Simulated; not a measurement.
**Ga2FeO4 (Imma) as a reference phase**

Wanted: Ga2FeO4 (Imma) at rest, in the settings of the defect cells.

Calculated with an electronic-structure code; plane-wave PAW DFT, r2SCAN; relaxation of a reference phase for chemical potentials; PAW set soft_1.

In doubt: warnings of the run leave room for a lower electronic state, so energies may not be the lowest and differences between runs may mislead; on Fe and Co compounds r2SCAN can change the orbital order between nearby geometries, unless the shell is half filled, which bears on forces and vibrations.

### 1. Starting point

Symmetry: Imma, No. 74, orthorhombic system. The conventional cell has a = 5.776 Å, b = 5.995 Å, c = 8.428 Å, α = 90.00°, β = 90.00°, γ = 90.00°. Ga has 4 O at 1.87 to 1.90 Å nearest. Nearest to Ga lie 6 O at 1.98 to 2.02 Å. Nearest to Fe lie 6 O at 2.07 to 2.12 Å. Nearest to O lie 3 Ga at 1.90 to 2.02 Å and 1 Fe at 2.12 Å. O has 2 Ga at 1.87 to 1.98 Å and 2 Fe at 2.07 Å nearest. Farther neighbours and most contacts between anions are not listed.

### 2. Reference phase

Lattice and positions are set free, within the symmetry that the program keeps.

Input file r2scan/input.yaml:

```yaml
crystal:
  lattice:
    - [-2.8881386, 2.9976099, 4.2139435]
    - [2.8881386, -2.9976099, 4.2139435]
    - [2.8881386, 2.9976099, -4.2139435]
  atoms:
    - { symbol: Ga, position: [0.88462712, 0.13462712, 0.75] }
    - { symbol: Ga, position: [0.11537288, 0.86537288, 0.25] }
    - { symbol: Ga, position: [0.5, 0.5, 0.0] }
    - { symbol: Ga, position: [0.0, 0.5, 0.5] }
    - { symbol: Fe, position: [0.5, 0.0, 0.0], spin: 4.0 }
    - { symbol: Fe, position: [0.5, 0.5, 0.5], spin: 4.0 }
    - { symbol: O, position: [0.24816456, 0.73322436, 0.98505979] }
    - { symbol: O, position: [0.24816456, 0.26310477, 0.51494021] }
    - { symbol: O, position: [0.75183544, 0.73689522, 0.48505979] }
    - { symbol: O, position: [0.75183544, 0.26677565, 0.01494021] }
    - { symbol: O, position: [0.73287167, 0.73526652, 0.99760515] }
    - { symbol: O, position: [0.23766137, 0.73526652, 0.50239485] }
    - { symbol: O, position: [0.76233863, 0.26473348, 0.49760515] }
    - { symbol: O, position: [0.26712833, 0.26473348, 0.00239485] }
magnetization:
  spin_polarized: true
basis:
  ecutwfc: 500
  xc_grid: 2
hamiltonian:
  xc: r2scan
  pseudopotentials: { kind: paw, paw: { folder: soft_1 } }
kpoints:
  mp_grid: { grid: [7, 7, 7] }
scf:
  occupations: { method: fermi_dirac, width: 0.01 }
  max_iter: 150
output:
  forces: true
  stress: true
relax:
  f_tol: 0.01
  max_steps: 60
  cell: {}
checkpoint:
  write: "../r2scan.run"
  compress: false
  write_wavefunctions: false
  write_every: 100000
```

The run is started by

```
$ dft run input.yaml --threads 4 --pin off --max-ram 6594MiB --backend cpu --events-out ev --progress --plain --runs-dir out
```

Numbers of over 12 decimals in the logs are rounded to 6 here.

Output:

```text
[... repeated set-up lines and file paths are left out, and long positions are rounded to six places ...]
Engine: dft, aarch64-unknown-linux-gnu
Pseudopotentials: kind: paw
Pseudopotential: Ga, paw, valence charge 13, recommended cutoff 500 eV (meta_gga), soft_1/Ga.paw
Pseudopotential: Fe, paw, valence charge 16, recommended cutoff 500 eV (meta_gga), soft_1/Fe.paw
Pseudopotential: O, paw, valence charge 6, recommended cutoff 500 eV (meta_gga), soft_1/O.paw
Functional definition: r2SCAN
  parameter k0 = 0.174
  parameter k1 = 0.065
  parameter a1 = 4.9479
  exchange = r2scan_x(k0 = k0, k1 = k1, a1 = a1)
  correlation = r2scan_c
Crystal: 14 atoms, lattice volume = 145.929 Å³
Basis set: ecut = 500 eV, 3699 PW (Γ), exchange–correlation on 90×90×90 points (8 copies of the dense FFT grid, shifted against one another)
Bands: 84, of which v1, the nominal top of the filled ones, is band 66 counted from 1 (65 counted from 0)
Symmetry: 8 space group operations
Space group: Imma (ITA 74), of the structure as read, at distance tolerance 5.3e-5 Å
Magnetic group: BNS 74.554 (UNI 652), of the structure as read, at distance tolerance 5.3e-5 Å
k-points: 64 of 343
Non-local potential: Ga, projectors of the file, l = 0: 2, l = 1: 2, l = 2: 3, l = 3: 1
Non-local potential: Fe, projectors of the file, l = 0: 3, l = 1: 2, l = 2: 3, l = 3: 1
Non-local potential: O, projectors of the file, l = 0: 2, l = 1: 2, l = 2: 1
PAW form: soft (Blöchl's): semilocal exchange-correlation on the pseudo side does not see the compensation charge
PAW frozen core: Ga, regenerated for the run's functional (the file was generated under x = pbe(κ = 0.804, μ = 0.219515), c = pbe(β = 0.066725))
PAW frozen core: Fe, regenerated for the run's functional (the file was generated under x = pbe(κ = 0.804, μ = 0.219515), c = pbe(β = 0.066725))
PAW frozen core: O, regenerated for the run's functional (the file was generated under x = pbe(κ = 0.804, μ = 0.219515), c = pbe(β = 0.066725))
PAW one-centre angular grid: Ga, 590 points (default); XC on 160 Gauss nodes
PAW one-centre angular grid: Fe, 590 points (default); XC on 160 Gauss nodes
PAW one-centre angular grid: O, 302 points (default); XC on 160 Gauss nodes
Initial density: superposition of atomic densities (chi_scale 0.1, normalization cell, long waves kept (reshape's long-wave potential 0.06 eV rms))
Starting moments: Σ|m| = 8 μB on 2 of 14 sites
Initial wavefunctions: pseudopotential atomic-orbital guess
Functional: x = r2scan, c = r2scan; τ floored in thin density (d = 2e-4 eV/Å³)
SCF iter   1: F=—  HF=-28687.712738 eV  |F-HF|=—  |Δ(HF+E_count)|=         —  Δρ=7.45e-2 (↑7.45e-2 ↓6.40e-2)  dr2=1.88e1  dr2_τ=1.41e-1  dr2_m=3.25e-1  M=8.000 μB ∫|m|=8.007 μB  β_m=1.00  ethr=3.10e-3  ⟨swp⟩=6.0  Hψ=37153  notcnv=0  defer=16
Mixer restart at iter 1: flushing history
preconditioner: auto → Kerker (q_TF=auto, 2.683 Å⁻¹)  [metal: Δε(μ)=0.002 eV  Ē_g=17.188 eV  σ=0.010 eV  W_gap=0.06  n_scr=58 (ndim 8)  ℏωp=33.1 eV  f_vac=0.000  D(μ)=10.89/eV (n_scr^D=124)]
spin=Collinear: Kerker preconditioning applied to the charge; magnetization (m = ρ↑ − ρ↓) channel mixes plain (no charge-response kernel on spin).
SCF iter   2: F=—  HF=-28686.977149 eV  |F-HF|=—  |Δ(HF+E_count)|=   7.36e-1  Δρ=4.64e-2 (↑4.46e-2 ↓4.64e-2)  dr2=9.05e0  dr2_τ=5.73e-2  dr2_m=5.01e-2  M=8.004 μB ∫|m|=8.074 μB  β_m=1.00  ethr=3.10e-3  ⟨swp⟩=2.6  Hψ=22155  notcnv=0  defer=1342  κ⁻¹=1.0e0(r=1)
SCF iter   3: F=—  HF=-28686.444508 eV  |F-HF|=—  |Δ(HF+E_count)|=   5.33e-1  Δρ=2.06e-2 (↑2.06e-2 ↓1.69e-2)  dr2=1.85e0  dr2_τ=1.30e-2  dr2_m=7.81e-2  M=8.006 μB ∫|m|=8.163 μB  β_m=1.00  ethr=3.10e-3  ⟨swp⟩=2.7  Hψ=22575  notcnv=0  defer=1228  κ⁻¹=6.8e-2(r=2)
SCF iter   4: F=—  HF=-28686.330314 eV  |F-HF|=—  |Δ(HF+E_count)|=   1.14e-1  Δρ=1.06e-2 (↑9.60e-3 ↓1.06e-2)  dr2=7.20e-1  dr2_τ=5.40e-3  dr2_m=3.90e-3  M=8.015 μB ∫|m|=8.155 μB  β_m=1.00  ethr=1.40e-3  ⟨swp⟩=2.4  Hψ=22255  notcnv=0  defer=1183  κ⁻¹=3.9e-2(r=3)
SCF iter   5: F=—  HF=-28686.270291 eV  |F-HF|=—  |Δ(HF+E_count)|=   6.00e-2  Δρ=8.37e-3 (↑6.62e-3 ↓8.37e-3)  dr2=2.83e-1  dr2_τ=3.13e-3  dr2_m=4.43e-3  M=8.053 μB ∫|m|=8.167 μB  β_m=1.00  ethr=5.45e-4  ⟨swp⟩=2.9  Hψ=16537  notcnv=0  defer=1183  κ⁻¹=5.8e-3(r=4)
SCF iter   6: F=—  HF=-28686.566464 eV  |F-HF|=—  |Δ(HF+E_count)|=         —  Δρ=1.54e-2 (↑4.23e-3 ↓1.54e-2)  dr2=1.78e-1  dr2_τ=2.59e-3  dr2_m=6.06e-2  M=8.061 μB ∫|m|=8.174 μB  β_m=1.00  ethr=2.15e-4  ⟨swp⟩=2.5  Hψ=22635  notcnv=0  defer=1155
Mixer restart at iter 6: flushing history
SCF iter   7: F=—  HF=-28686.511678 eV  |F-HF|=—  |Δ(HF+E_count)|=   5.48e-2  Δρ=4.90e-3 (↑4.54e-3 ↓4.90e-3)  dr2=8.86e-2  dr2_τ=5.26e-4  dr2_m=1.16e-3  M=8.088 μB ∫|m|=8.203 μB  β_m=1.00  ethr=3.79e-5  ⟨swp⟩=3.2  Hψ=21920  notcnv=0  defer=1152
SCF iter   8: F=—  HF=-28686.489915 eV  |F-HF|=—  |Δ(HF+E_count)|=   2.18e-2  Δρ=2.41e-3 (↑2.05e-3 ↓2.41e-3)  dr2=2.48e-2  dr2_τ=3.88e-4  dr2_m=1.30e-4  M=8.087 μB ∫|m|=8.197 μB  β_m=1.00  ethr=3.79e-5  ⟨swp⟩=2.5  Hψ=21857  notcnv=0  defer=1152  κ⁻¹=1.0e0(r=1)
SCF iter   9: F=—  HF=-28686.489972 eV  |F-HF|=—  |Δ(HF+E_count)|=   5.69e-5  Δρ=1.07e-3 (↑1.04e-3 ↓1.07e-3)  dr2=6.82e-3  dr2_τ=2.91e-5  dr2_m=4.56e-5  M=8.087 μB ∫|m|=8.192 μB  β_m=1.00  ethr=1.88e-5  ⟨swp⟩=2.5  Hψ=21529  notcnv=0  defer=1151  κ⁻¹=3.3e-2(r=2)
SCF iter  10: F=—  HF=-28686.490824 eV  |F-HF|=—  |Δ(HF+E_count)|=   8.52e-4  Δρ=7.65e-4 (↑5.99e-4 ↓7.65e-4)  dr2=3.06e-3  dr2_τ=1.74e-5  dr2_m=2.68e-5  M=8.087 μB ∫|m|=8.193 μB  β_m=1.00  ethr=5.16e-6  ⟨swp⟩=2.0  Hψ=12465  notcnv=0  defer=1151  κ⁻¹=1.2e-2(r=3)
SCF iter  11: F=—  HF=-28686.491281 eV  |F-HF|=—  |Δ(HF+E_count)|=   4.57e-4  Δρ=4.82e-4 (↑3.88e-4 ↓4.82e-4)  dr2=7.29e-4  dr2_τ=6.05e-6  dr2_m=6.83e-6  M=8.087 μB ∫|m|=8.193 μB  β_m=1.00  ethr=2.32e-6  ⟨swp⟩=2.4  Hψ=20502  notcnv=0  defer=1151  κ⁻¹=2.0e-3(r=4)
SCF iter  12: F=—  HF=-28686.491517 eV  |F-HF|=—  |Δ(HF+E_count)|=   2.36e-4  Δρ=4.03e-4 (↑2.81e-4 ↓4.03e-4)  dr2=3.67e-4  dr2_τ=2.75e-6  dr2_m=8.22e-6  M=8.087 μB ∫|m|=8.192 μB  β_m=1.00  ethr=5.52e-7  ⟨swp⟩=2.0  Hψ=11657  notcnv=0  defer=1151  κ⁻¹=8.4e-4(r=5)
SCF iter  13: F=—  HF=-28686.491784 eV  |F-HF|=—  |Δ(HF+E_count)|=   2.67e-4  Δρ=3.12e-4 (↑1.78e-4 ↓3.12e-4)  dr2=1.49e-4  dr2_τ=1.29e-6  dr2_m=6.92e-6  M=8.087 μB ∫|m|=8.192 μB  β_m=1.00  ethr=2.78e-7  ⟨swp⟩=2.0  Hψ=19865  notcnv=0  defer=1151  κ⁻¹=8.7e-5(r=6)
[...]
SCF iter   2: F=—  HF=-28686.494705 eV  |F-HF|=—  |Δ(HF+E_count)|=   1.55e-4  Δρ=3.59e-5 (↑3.56e-5 ↓3.59e-5)  dr2=1.78e-7  dr2_τ=7.69e-7  dr2_m=1.93e-8  M=8.087 μB ∫|m|=8.191 μB  β_m=1.00  ethr=2.70e-10  ⟨swp⟩=2.9  Hψ=20047  notcnv=0  κ⁻¹=1.0e0(r=1)
SCF iter   3: F=—  HF=-28686.494714 eV  |F-HF|=—  |Δ(HF+E_count)|=   8.49e-6  Δρ=2.87e-5 (↑2.86e-5 ↓2.87e-5)  dr2=1.11e-7  dr2_τ=4.95e-7  dr2_m=4.23e-9  M=8.087 μB ∫|m|=8.191 μB  β_m=1.00  ethr=1.35e-10  ⟨swp⟩=2.0  Hψ=13565  notcnv=0  κ⁻¹=2.2e-2(r=2)
SCF iter   4: F=—  HF=-28686.494729 eV  |F-HF|=—  |Δ(HF+E_count)|=   1.52e-5  Δρ=5.66e-6 (↑5.60e-6 ↓5.66e-6)  dr2=7.39e-9  dr2_τ=1.80e-8  dr2_m=9.94e-10  M=8.087 μB ∫|m|=8.191 μB  β_m=1.00  ethr=8.42e-11  ⟨swp⟩=2.0  Hψ=18443  notcnv=0  κ⁻¹=3.6e-3(r=3)
SCF iter   5: F=—  HF=-28686.494730 eV  |F-HF|=—  |Δ(HF+E_count)|=   5.91e-7  Δρ=1.23e-6 (↑9.56e-7 ↓1.23e-6)  dr2=2.77e-9  dr2_τ=9.50e-11  dr2_m=1.51e-10  M=8.087 μB ∫|m|=8.191 μB  β_m=1.00  ethr=5.60e-12  ⟨swp⟩=2.0  Hψ=18573  notcnv=0  κ⁻¹=8.6e-4(r=4)
SCF iter   6: F=—  HF=-28686.494730 eV  |F-HF|=—  |Δ(HF+E_count)|=   5.49e-9  Δρ=9.31e-7 (↑5.82e-7 ↓9.31e-7)  dr2=1.44e-9  dr2_τ=1.40e-11  dr2_m=6.18e-11  M=8.087 μB ∫|m|=8.191 μB  β_m=1.00  ethr=2.09e-12  ⟨swp⟩=2.0  Hψ=19082  notcnv=0  κ⁻¹=8.5e-5(r=5)
SCF iter   7: F=—  HF=-28686.494730 eV  |F-HF|=—  |Δ(HF+E_count)|=   1.95e-9  Δρ=7.86e-7 (↑4.92e-7 ↓7.86e-7)  dr2=1.11e-9  dr2_τ=8.60e-12  dr2_m=3.39e-11  M=8.087 μB ∫|m|=8.191 μB  β_m=1.00  ethr=1.09e-12  ⟨swp⟩=2.0  Hψ=19154  notcnv=0  κ⁻¹=2.5e-5(r=6)
SCF iter   8: F=—  HF=-28686.494730 eV  |F-HF|=—  |Δ(HF+E_count)|=   1.63e-9  Δρ=5.84e-7 (↑3.79e-7 ↓5.84e-7)  dr2=6.48e-10  dr2_τ=7.48e-12  dr2_m=1.80e-11  M=8.087 μB ∫|m|=8.191 μB  β_m=1.00  ethr=1.00e-12  ⟨swp⟩=2.0  Hψ=19211  notcnv=0  κ⁻¹=1.3e-5(r=7)
SCF iter   9: F=—  HF=-28686.494730 eV  |F-HF|=—  |Δ(HF+E_count)|=  6.66e-10  Δρ=3.63e-7 (↑2.85e-7 ↓3.63e-7)  dr2=2.39e-10  dr2_τ=4.94e-12  dr2_m=5.98e-12  M=8.087 μB ∫|m|=8.191 μB  β_m=1.00  ethr=1.00e-12  ⟨swp⟩=2.0  Hψ=19211  notcnv=0  κ⁻¹=5.0e-6(r=8)
SCF iter  10: F=—  HF=-28686.494730 eV  |F-HF|=—  |Δ(HF+E_count)|=  5.02e-10  Δρ=3.27e-7 (↑2.25e-7 ↓3.27e-7)  dr2=2.01e-10  dr2_τ=2.76e-12  dr2_m=4.87e-12  M=8.087 μB ∫|m|=8.191 μB  β_m=1.00  ethr=1.00e-12  ⟨swp⟩=1.0  Hψ=10752  notcnv=0  κ⁻¹=6.2e-6(r=8)
SCF iter  11: F=—  HF=-28686.494730 eV  |F-HF|=—  |Δ(HF+E_count)|=  5.24e-10  Δρ=2.18e-7 (↑1.57e-7 ↓2.18e-7)  dr2=1.15e-10  dr2_τ=1.63e-12  dr2_m=2.31e-12  M=8.087 μB ∫|m|=8.191 μB  β_m=1.00  ethr=1.00e-12  ⟨swp⟩=2.0  Hψ=18429  notcnv=0  κ⁻¹=1.9e-6(r=8)
SCF iter  12: F=—  HF=-28686.494730 eV  |F-HF|=—  |Δ(HF+E_count)|=  3.09e-10  Δρ=1.37e-7 (↑1.02e-7 ↓1.37e-7)  dr2=4.76e-11  dr2_τ=7.50e-13  dr2_m=9.24e-13  M=8.087 μB ∫|m|=8.191 μB  β_m=1.00  ethr=1.00e-12  ⟨swp⟩=2.0  Hψ=11116  notcnv=0  κ⁻¹=2.3e-5(r=8)
SCF iter  13: F=-28686.494730 eV  HF=-28686.494730 eV  |F-HF|=2.91e-11  |Δ(HF+E_count)|=  1.67e-10  Δρ=9.43e-8 (↑6.15e-8 ↓9.43e-8)  dr2=2.26e-11  dr2_τ=3.47e-13  dr2_m=1.76e-12  M=8.087 μB ∫|m|=8.191 μB  ethr=1.00e-12  ⟨swp⟩=2.8  Hψ=34003  notcnv=0
SCF 6 converged in 13 iterations: F = -28686.494730 eV  dr2 = 2.26e-11
relax step   6: F+E_penalty+E_count = -28686.49472967 eV  Δ(F+E_penalty+E_count) = +1.375e-4 eV  max|allowed force component| = 3.063e-3 eV/Å  Δτ_max = 0.0000 Å  P = +0.006 GPa  Ω = 145.790 Å³  stress off target by 9.50e-3 GPa  SCF on the basis re-selected at this cell (its energy is not comparable with the rows above)  (13 SCF iters)
basis re-selected at this cell: Δ(F+E_penalty+E_count) = +1.375e-4 eV, ΔP = -0.000 GPa vs the last step (what re-selecting the basis moved, of the pressure what is left beyond the Pulay correction that the steps carried, after the strain that the cell walked [...]
WARN: an SCF from antiferromagnetic starting moments (0.00, 0.00, 0.00, 0.00, -4.00, 4.00, 0.00, 0.00, 0.00, 0.00, 0.00, 0.00, 0.00, 0.00 Bohr magnetons, atom by atom) was not made, by what the run has read of turns of its moments that order reads lower: the [...]
SCF converged after 13 iterations
Stability not checked: this state was not tested for a lower state beside it, because the mixer in use, unlike msr1, does not test its closes by its own steps (another_mixer; see scf.mixing.algorithm and scf.lower_state_search)
Magnetization: 8.0875 μB (70.0437 up, 61.9563 down)
Absolute magnetization: 8.1915 μB (∫|ρ↑−ρ↓|, with the PAW one-centre terms)
Spin contamination: 0.0255 ħ² per cell (⟨S²⟩ above its minimum at these occupations)
Per-site moments (μB) at R_I (Å): [(0.00361129, 0.768801), (0.00361129, 0.768801), (-0.00016922, 0.817388), [... 11 left out ...]
Free energy (F): -28686.494730 eV
Harris-Foulkes:  -28686.494730 eV  (|F-HF|=2.91e-11)
Internal energy: -28686.493490 eV  (E = F + TS)
E sigma→0 (E₀):  -28686.494110 eV
Entropy (-TS):   -0.001240 eV (-0.089 meV/atom)
Fermi energy:    12.243590 eV
--- Per-component energies (eV) ---
  E_band       = -773.824158
  E_kinetic    = 2451.345781
  E_local      = -12815.404763  (includes V_loc(G=0)·N_el)
  E_nonlocal   = 682.681735
  E_hartree    = 6495.273175
  E_xc         = -999.107642
  E_vxc        = -1345.081982  (∫ρ·V_xc dr)
  E_paw        = -12181.152548  (= ΣΔE_a)
  E_vpaw       = -2822.115294  (= ΣTr[D̂ρ^β])
  E_aug_tail   = 0.000417  (compensation charges beyond the density's cutoff)
  E_vtau       = 84.203489  (kinetic-family band-sum trace: ∫τ·v_τ [+ j·A + Jᵃ·Aᵃ] dr)
  E_ewald      = -12316.682907
  E_core_change = -3.446738  (= ΣΔE_core)
  E_smearing   = -0.001240  (= −TS)
  E_closure    = 0.000000  (closes the sum)
  Σ components = -28686.494730   (vs F -28686.494730, Δ=0.00e0)
--- Forces (eV/Å), atoms counted from 1 ---
  atom   1  Ga     0.00000000     0.00000000     0.00306310
  atom   2  Ga     0.00000000     0.00000000    -0.00306310
  atom   3  Ga     0.00000000     0.00000000     0.00000000
  atom   4  Ga     0.00000000     0.00000000     0.00000000
  atom   5  Fe     0.00000000     0.00000000     0.00000000
  atom   6  Fe     0.00000000     0.00000000    -0.00000000
  atom   7  O      0.00101398     0.00000000    -0.00014034
  atom   8  O     -0.00101398     0.00000000    -0.00014034
  atom   9  O      0.00101398     0.00000000     0.00014034
  atom  10  O     -0.00101398     0.00000000     0.00014034
  atom  11  O      0.00000000    -0.00144495     0.00035808
  atom  12  O      0.00000000     0.00144495     0.00035808
  atom  13  O      0.00000000    -0.00144495    -0.00035808
  atom  14  O      0.00000000     0.00144495    -0.00035808
  max |Σ_I F_I| component: 0.00e0 eV/Å
--- Stress (GPa, compression-positive) ---
        0.009505       0.000000       0.000000
        0.000000       0.004686       0.000000
        0.000000       0.000000       0.004052
  P = ⅓ Tr σ = 0.0061 GPa (0.061 kbar)
--- Relaxed structure (5 steps of the walk, 5 accepted, 1 SCFs on fresh bases) ---
  F+E_penalty+E_count = -28686.49472967 eV   max|allowed force component| = 3.063e-3 eV/Å   (the final SCF, on the basis selected at the relaxed cell)
  cell:  # Å, volume = 145.7896 Å³
    - [-2.897643, 2.993625, 4.201693]
    - [2.897643, -2.993625, 4.201693]
    - [2.897643, 2.993625, -4.201693]
  atoms:
    - { symbol: Ga, position: [0.884150, 0.134150, 0.750000] }
    - { symbol: Ga, position: [0.115850, 0.865850, 0.250000] }
    - { symbol: Ga, position: [0.500000, 0.500000, -1.6291431920954616e-19] }
    - { symbol: Ga, position: [0, 0.5, 0.5] }
    - { symbol: Fe, position: [0.5, -2.7755575615628914e-17, 0.0] }
    - { symbol: Fe, position: [0.5, 0.5, 0.5] }
    - { symbol: O, position: [0.247855, 0.732601, 0.984746] }
    - { symbol: O, position: [0.247855, 0.263109, 0.515254] }
    - { symbol: O, position: [0.752145, 0.736891, 0.484746] }
    - { symbol: O, position: [0.752145, 0.267399, 0.015254] }
    - { symbol: O, position: [0.733644, 0.735798, 0.997845] }
    - { symbol: O, position: [0.237953, 0.735798, 0.502155] }
    - { symbol: O, position: [0.762047, 0.264202, 0.497845] }
    - { symbol: O, position: [0.266356, 0.264202, 0.002155] }
```

Wall time 7.1 min (4 threads of Arm Neoverse V1, shared host); peak memory 1.8 GiB; 28 min of CPU time.

Step by step:

```
step  energy less that of the first step (eV)  largest force component (eV/Å)  pressure (GPa)  volume (Å³)
   1                                   0.0000                          0.0800           -0.21       145.93
   2                                  -0.0020                          0.0407           -0.11       145.88
   3                                  -0.0024                          0.0194           -0.01       145.81
   4                                  -0.0025                          0.0133           -0.02       145.81
   5                                  -0.0026                          0.0032            0.01       145.79
  6*                                  -0.0024                          0.0031            0.01       145.79
```

Relaxation steps marked * repeat the geometry before them on a plane-wave basis chosen anew for their cell, so energy and pressure can jump there.

The run keeps the 8 symmetry operations that it works with, so distortions that break them were not tested.

```
conventional cell, symmetrised  before  after  change
                         a (Å)   5.776  5.795  +0.3 %
                         b (Å)   5.995  5.987  -0.1 %
                         c (Å)   8.428  8.403  -0.3 %
              volume (Å³/atom)   10.42  10.41  -0.1 %
```

The relaxed structure:

```xyz
14
Lattice="-2.8976 2.9936 4.2017 2.8976 -2.9936 4.2017 2.8976 2.9936 -4.2017" Properties=species:S:1:pos:R:3 pbc="T T T"
Ga    0.0000    4.4904    1.1273
Ga    2.8976   -1.4968    3.0744
Ga    0.0000    0.0000    4.2017
Ga    2.8976    0.0000    0.0000
Fe   -1.4488    1.4968    2.1008
Fe    1.4488    1.4968    2.1008
O     4.2581    1.4968   -0.0180
O     1.5372    1.4968   -0.0180
O     1.3604    1.4968    4.2197
O    -1.3604    1.4968    4.2197
O     2.8976    2.9807    1.9815
O     2.8976    0.0129    1.9815
O     0.0000    2.9807    2.2202
O     0.0000    0.0129    2.2202
```

This step gave:

* total moment: 8.087 μB
* integral of the absolute spin density: 8.191 μB
* spin contamination: 0.02553
* energy per atom on the program's zero: -2049.0353 eV

Site moment by atom:

```
atom  site moment (μB)
 Ga1              0.00
 Ga2              0.00
 Ga3              0.00
 Ga4              0.00
 Fe5              3.43
 Fe6              3.43
  O7              0.04
  O8              0.04
  O9              0.04
 O10              0.04
 O11              0.10
 O12              0.10
 O13              0.10
 O14              0.10
```

The cell shrank by 0.1 % in volume.

### 3. Summary of results

- formation energy from Ga (alpha-Ga (Cmce)), Fe (bcc) and O (O2 molecule): -1.837 eV/atom
- volume per atom, start and end: 10.42 and 10.41 Å³
- cell vectors at the end, lengths: 5.917, 5.917, 5.917 Å
- total moment per atom: 0.58 μB

**Reading.** The energy per atom is on the program's own zero and has a meaning only in differences between runs alike. One magnetic start was tried, so a lower magnetic order may exist.

[Logs are printed without paths, hosts, clocks, repeated set-up lines and the standing remarks that a program may print on its own settings, such as how far it seeks lower states.]

[Elemental Th, Pa, Ac and Ra were run at their measured lattice, without relaxation.]

[Hosts, paths, dates, database ids (printed as entryN), source tags and the programs' standing remarks are cut or masked in the printed files.]
